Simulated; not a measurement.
**Optical spectrum of BaHfP2 (model structure), level by level**

Aim: to see which settings the spectrum of BaHfP2 (model structure) depends on, and what each costs. The cell was made here by substitution or stacking, whether or not such a phase is known. It was built so: All N replaced by P and Sr replaced by Ba in the R-3m structure of SrHfN2.

Main program and level: unnamed code; DFT, PBE, plane-wave PAW, default files, scalar-relativistic, independent-particle optical response without local fields.

Report form: the programs' logs are mostly left out.

**1. The starting structure**

The structure is trigonal, space group R-3m (No. 166). The conventional cell has a = 3.900 Å, b = 3.900 Å, c = 20.639 Å, α = 90.00°, β = 90.00°, γ = 120.00°. Nearest to Hf lie 6 P at 2.63 Å. Nearest to Ba lie 6 P at 3.06 Å. Nearest to P lie 3 Hf at 2.63 Å and 3 Ba at 3.06 Å. All N replaced by P and Sr replaced by Ba in the R-3m structure of SrHfN2. Farther neighbours are not listed.

**2. Relaxation**

The structure was built or cut out here, so it is relaxed before any spectrum is computed.

This step: DFT, PBE, plane-wave PAW, default files, scalar-relativistic, relaxation.

input.yaml reads:

```yaml
crystal:
  lattice:
    - [1.94978589, 1.12570941, 6.87973097]
    - [-1.94978589, 1.12570941, 6.87973097]
    - [0.0, -2.25141882, 6.87973097]
  atoms:
    - { symbol: Hf, position: [0.5, 0.5, 0.5] }
    - { symbol: Ba, position: [0.0, 0.0, 0.0] }
    - { symbol: P, position: [0.767368, 0.767368, 0.767368] }
    - { symbol: P, position: [0.232632, 0.232632, 0.232632] }
kpoints:
  mp_grid: { grid: [7, 7, 7] }
scf:
  occupations: { method: fermi_dirac, width: 0.05 }
hamiltonian:
  xc: pbe
  pseudopotentials: { kind: paw }
output:
  forces: true
  stress: true
relax:
  f_tol: 0.02
  max_steps: 50
  cell: {}
```

Run with:

```sh
> dft run input.yaml --threads 4 --pin off --max-ram 8192MiB --backend cpu --events-out ev --progress --plain --runs-dir out
```

Elapsed: 3.5 s, on 4 threads of AMD EPYC 9R45, shared host; peak memory 0.58 GiB.

Step by step:

```
step  energy less that of the first step (eV)  largest force component (eV/Å)  pressure (GPa)  volume (Å³)
   1                                   0.0000                          0.0354            7.27        90.60
   2                                  -0.1761                          0.0697           -0.87        99.31
   3                                  -0.1797                          0.0196           -0.09        98.25
   4                                  -0.1798                          0.0128            0.02        98.17
   5                                  -0.1798                          0.0001            0.00        98.17
  6*                                  -0.1811                          0.0004            0.02        98.17
```

Relaxation steps marked * repeat the geometry before them on a plane-wave basis chosen anew for their cell, so energy and pressure can jump there.

The run keeps the 12 symmetry operations that it works with, so distortions that break them were not tested.

```
conventional cell, symmetrised  before   after  change
                         a (Å)   3.900   3.965  +1.7 %
                         b (Å)   3.900   3.965  +1.7 %
                         c (Å)  20.639  21.629  +4.8 %
              volume (Å³/atom)   22.65   24.54  +8.4 %
```

The atoms that moved most (Å, as changes of fractional coordinates times the final cell):

```
atom     dx     dy      dz  length
  P3  0.000  0.000   0.018   0.018
  P4  0.000  0.000  -0.018   0.018
```

Final coordinates:

```xyz
4
Lattice="1.9826 1.1447 7.2096 -1.9826 1.1447 7.2096 0.0000 -2.2893 7.2096" Properties=species:S:1:pos:R:3 pbc="T T T"
Hf    0.0000    0.0000   10.8145
Ba    0.0000    0.0000    0.0000
P     0.0000    0.0000   16.6152
P     0.0000    0.0000    5.0138
```

The relaxation ends with a largest force component of 3.6e-4 eV/Å and a pressure of 0.02 GPa.

**3. Spectrum**

With the density converged, the vertical transitions are summed over the zone.

This step: DFT, PBE, plane-wave PAW, default files, scalar-relativistic, independent-particle optical response without local fields.

input.yaml reads:

```yaml
crystal:
  lattice:
    - [1.9826110277, 1.1446610105, 7.2096446781]
    - [-1.9826110277, 1.1446610105, 7.2096446781]
    - [0.0, -2.289322021, 7.2096446781]
  atoms:
    - { symbol: Hf, position: [0.5, 0.5, 0.5] }
    - { symbol: Ba, position: [0.0, 0.0, 0.0] }
    - { symbol: P, position: [0.7681922992, 0.7681922992, 0.7681922992] }
    - { symbol: P, position: [0.2318077008, 0.2318077008, 0.2318077008] }
kpoints:
  mp_grid: { grid: [9, 9, 9] }
scf:
  occupations: { method: fermi_dirac, width: 0.05 }
hamiltonian:
  xc: pbe
  pseudopotentials: { kind: paw }
output:
  optics:
    e_range: [0, 22]
    de: 0.05
    sigma: 0.1
    drude_damping: 0.1
    nscf_kmesh: { grid: [12, 12, 12] }
    bands: { spectra_wanted_up_to: 22 }
```

It took 2.4 min on 4 threads; peak memory 4.2 GiB.

Numbers from this step:

| Quantity | Value |
| --- | --- |
| main peak of the optical conductivity above 1 eV, first axis | 4.894 eV |
| Drude plasma energy, first axis | 2.315 eV |
| bands summed | 77 |
| spectra valid up to | 26.28 eV |
| program's estimate of the k-sum error in Im epsilon | 0.04 % |
| electrons in the f-sum | 30.57 |

The Im ε has structure finer than the step of the table below, so its rows give means over 0.5 eV, whole bins alone (the curve runs from 0.3 to 22 eV). Peaks (eV: height): E ∥ x or y 1.05: 20.4, 4.10: 11.2; E ∥ z 4.15: 12.2, 5.45: 11.6, 6.80: 10.6.

Im ε against photon energy; means over each step:

```
photon energy (eV)  E ∥ x or y  E ∥ z
               1.0        17.1   13.8
               1.5        19.3   9.66
               2.0        15.0   7.46
               2.5        7.55   6.33
               3.0        8.47   6.71
               3.5        10.5   8.66
               4.0        10.8   11.1
               4.5        9.88   10.6
               5.0        10.0   9.48
               5.5        8.30   10.4
               6.0        5.97   8.15
               6.5        5.55   9.79
               7.0        5.22   8.78
               7.5        4.21   4.84
               8.0        3.93   3.22
               8.5        2.72   2.27
               9.0        2.19   1.77
               9.5        1.62   1.41
              10.0        1.44   1.23
              10.5        1.24   1.07
              11.0        1.05   1.03
              11.5        1.43   1.01
              12.0        1.39   1.23
              12.5        1.71   1.75
              13.0        1.67   1.37
              13.5        1.46   1.11
              14.0        1.45  0.865
              14.5        1.40  0.756
              15.0        1.78   1.17
              15.5        1.57   1.01
              16.0        1.19   1.07
              16.5        1.25   1.85
              17.0        1.23   1.58
              17.5        1.16   1.21
              18.0        1.01   1.14
              18.5       0.785   1.05
              19.0       0.602  0.802
              19.5       0.483  0.605
              20.0       0.496  0.643
              20.5       0.506  0.526
              21.0       0.541  0.437
              21.5       0.497  0.325
```

**4. Sum at the mesh points, 12×12×12**

Without k·p interpolation the sum runs over the mesh points alone, as most programs do it; it is cheaper and noisier.

input.yaml: that of step 3 with these lines changed.

```diff
@@ -24,2 +24,3 @@
     nscf_kmesh: { grid: [12, 12, 12] }
+    kdotp_interpolation: "off"
     bands: { spectra_wanted_up_to: 22 }
```

It took 21 s on 4 threads; peak memory 1.7 GiB.

This step gave:

```
Drude plasma energy, first axis : 2.070 eV
spectra valid up to             : 26.54 eV
electrons in the f-sum          : 30.49
```

The sum runs over mesh points 0.15 Å⁻¹ apart with no interpolation, so peaks are partly noise of the mesh, and the Drude plasma energy, a sum over the Fermi surface, isn't converged.

The runs together, line E ∥ x or y. Im ε, E ∥ x or y against photon energy; read off at these points:

```
photon energy (eV)  base run  sum at the mesh points, 12×12×12
              0.50      11.5                              10.6
              1.00      19.6                              23.7
              1.50      19.8                              19.7
              2.00      16.1                              15.1
              2.50      7.18                              7.91
              3.00      8.44                              7.68
              3.50      10.6                              9.97
              4.00      10.9                              11.0
              4.10      11.2                              11.5
              4.20      10.8                              11.7
              4.50      9.79                              8.86
              5.00      10.1                              9.85
              5.50      8.86                              9.48
              6.00      6.02                              5.58
              6.50      5.67                              5.46
              7.00       5.2                              5.06
              7.50      4.07                              3.96
              8.00      4.18                              4.34
              8.50      2.62                              2.78
              9.00      2.20                              2.12
              9.50      1.59                              1.61
             10.00      1.41                              1.52
             10.50      1.26                              1.24
             11.00     0.954                             0.950
             11.50      1.46                              1.35
             12.00      1.41                              1.34
             12.50      1.77                              1.91
             13.00      1.64                              1.61
             13.50      1.41                              1.43
             14.00      1.48                              1.45
             14.50      1.36                              1.40
             15.00      1.82                              1.86
             15.50      1.52                              1.49
             16.00      1.13                              1.22
             16.50      1.34                              1.40
             17.00      1.23                              1.26
             17.50      1.14                              1.28
             18.00      1.01                             0.861
             18.50     0.767                             0.816
             19.00     0.581                             0.587
             19.50     0.468                             0.463
             20.00     0.519                             0.555
             20.50     0.519                             0.543
             21.00     0.525                             0.526
             21.50     0.525                             0.463
             22.00     0.386                             0.412
```

The Drude plasma energy along the first axis goes from 2.31 to 2.07 eV, in 15 % of the base run's time.

**5. Norm-conserving files**

Norm-conserving potentials need a higher cutoff and treat the core region otherwise than PAW, so they check the potentials.

This step: DFT, PBE, plane waves, norm-conserving files, scalar-relativistic, independent-particle optical response without local fields.

input.yaml: that of step 4 with these lines changed.

```diff
@@ -16,3 +16,3 @@
   xc: pbe
-  pseudopotentials: { kind: paw }
+  pseudopotentials: { kind: nc }
 output:
@@ -24,3 +24,2 @@
     nscf_kmesh: { grid: [12, 12, 12] }
-    kdotp_interpolation: "off"
     bands: { spectra_wanted_up_to: 22 }
```

Wall time 1.8 min (4 threads); peak memory 4.5 GiB; 7 min of CPU time.

Numbers from this step:

| Item | Value |
| --- | --- |
| main peak of the optical conductivity above 1 eV, first axis | 4.895 eV |
| Drude plasma energy, first axis | 2.291 eV |
| bands summed | 67 |
| spectra valid up to | 24.56 eV |
| program's estimate of the k-sum error in Im epsilon | 0.05 % |
| electrons in the f-sum | 30.15 |

The Im ε, E ∥ x or y has structure finer than the step of the table below, so its rows give means over 1 eV, whole bins alone (the curve runs from 0.3 to 22 eV). Peaks (eV: height): base run 1.1: 20.4, 4.1: 11.2; norm-conserving files 1.1: 20.1, 4.1: 11.2.

The runs together, line E ∥ x or y. The Im ε, E ∥ x or y by photon energy; means over each step:

```
photon energy (eV)  base run  norm-conserving files
                 1      15.7                   15.4
                 2      14.4                   14.5
                 3      8.59                   8.57
                 4      10.6                   10.6
                 5      9.71                   9.72
                 6      6.28                   6.32
                 7      5.11                   5.13
                 8      3.66                   3.69
                 9      2.17                   2.18
                10      1.45                   1.45
                11      1.17                   1.18
                12      1.46                   1.49
                13      1.68                   1.68
                14      1.42                   1.39
                15      1.64                   1.49
                16      1.28                   1.23
                17      1.24                   1.21
                18     0.979                  0.978
                19     0.618                  0.620
                20     0.490                  0.474
                21     0.534                  0.546
```

The conductivity's main peak above 1 eV stays at 4.89 eV and the Drude plasma energy along the first axis goes from 2.31 to 2.29 eV, in 75 % of the base run's time.

**6. All-electron LAPW**

An all-electron basis checks the pseudopotential approximation; it sums at mesh points, without interpolation.

This step: DFT, PBE, all-electron LAPW, scalar-relativistic, independent-particle optical response without local fields.

input.yaml: that of step 5 with these lines changed.

```diff
@@ -16,3 +16,3 @@
   xc: pbe
-  pseudopotentials: { kind: nc }
+  pseudopotentials: { kind: all_electron, lapw: {} }
 output:
```

Wall time 64 s (4 threads); peak memory 1.9 GiB; 4.2 min of CPU time.

Numbers from this step:

* Drude plasma energy, first axis: 2.070 eV
* bands summed: 113
* spectra valid up to: 33.02 eV
* electrons in the f-sum: 43.10

The sum runs over mesh points 0.15 Å⁻¹ apart with no interpolation, so peaks are partly noise of the mesh, and the Drude plasma energy, a sum over the Fermi surface, isn't converged.

The Im ε, E ∥ x or y has structure finer than the step of the table below, so its rows give means over 1 eV, whole bins alone (the curve runs from 0.3 to 22 eV). Peaks (eV: height): base run 1.1: 20.4, 4.1: 11.2; all-electron LAPW 1.0: 23.7, 1.6: 20.2, 4.2: 11.7.

The runs together, line E ∥ x or y. The Im ε, E ∥ x or y by photon energy; means over each step:

```
photon energy (eV)  base run  all-electron LAPW
                 1      15.7               16.3
                 2      14.4               14.2
                 3      8.59               8.60
                 4      10.6               10.5
                 5      9.71               9.68
                 6      6.28               6.30
                 7      5.11               5.09
                 8      3.66               3.66
                 9      2.17               2.17
                10      1.45               1.44
                11      1.17               1.17
                12      1.46               1.46
                13      1.68               1.68
                14      1.42               1.42
                15      1.64               1.63
                16      1.28               1.27
                17      1.24               1.24
                18     0.979              0.985
                19     0.618              0.608
                20     0.490              0.488
                21     0.534              0.545
```

The Drude plasma energy along the first axis goes from 2.31 to 2.07 eV, in 45 % of the base run's time. Part of this change is the error of a sum at mesh points without interpolation, not the method.

**7. The ladder**

Times are for 4 threads of AMD EPYC 9R45, shared host. Results by setting:

```
no.                                                 run  Drude plasma energy, first axis (eV)     time  memory (GiB)
  1                                            spectrum                                 2.315  2.4 min           4.2
  2  sum at the mesh points, 12×12×12 (k not converged)                                 2.070     21 s           1.7
  3                               norm-conserving files                                 2.291  1.8 min           4.5
  4                 all-electron LAPW (k not converged)                                 2.070     64 s           1.9
```

**8. Summary of results**

```
main peak of the optical conductivity above 1 eV, first axis : 4.89 eV
Drude plasma energy, first axis                              : 2.31 eV
```

**Reading.** The Drude plasma energy along the first axis moves most in “all-electron LAPW” (-11 %, partly through the sum over k), “sum at the mesh points, 12×12×12” (-11 %) and “norm-conserving files” (-1 %). Along x the bare Drude plasma energy is 2.3 eV; Re ε first rises through zero at 0.49 eV, far lower, because interband transitions screen the carriers. Im ε is 12 there, so the loss peak at that energy is weak. Across the runs of step 7 the Drude plasma energy, first axis runs from 2.07 eV (all-electron LAPW (k not converged)) to 2.31 eV (spectrum), while the wall time spans a factor of 6.7. In the base run ε includes the program's bounded estimate of what the bands above those summed add. The carriers' damping of 0.1 eV is typed, not computed; at 0.8 eV the carriers give 9 % of Im ε along the first axis; the rest comes from the sum over bands, which at low energy also holds close bands and the noise of the mesh. Spin-orbit coupling is left out although heavy atoms are present. The Fermi-Dirac width of 0.05 eV acts as an electron temperature of 580 K in the carriers' term.

[Logs are printed without paths, hosts, clocks, repeated set-up lines and the standing remarks that a program may print on its own settings, such as how far it seeks lower states.]

[Hosts, paths, dates, database ids (printed as entryN), source tags and the programs' standing remarks are cut or masked in the printed files.]
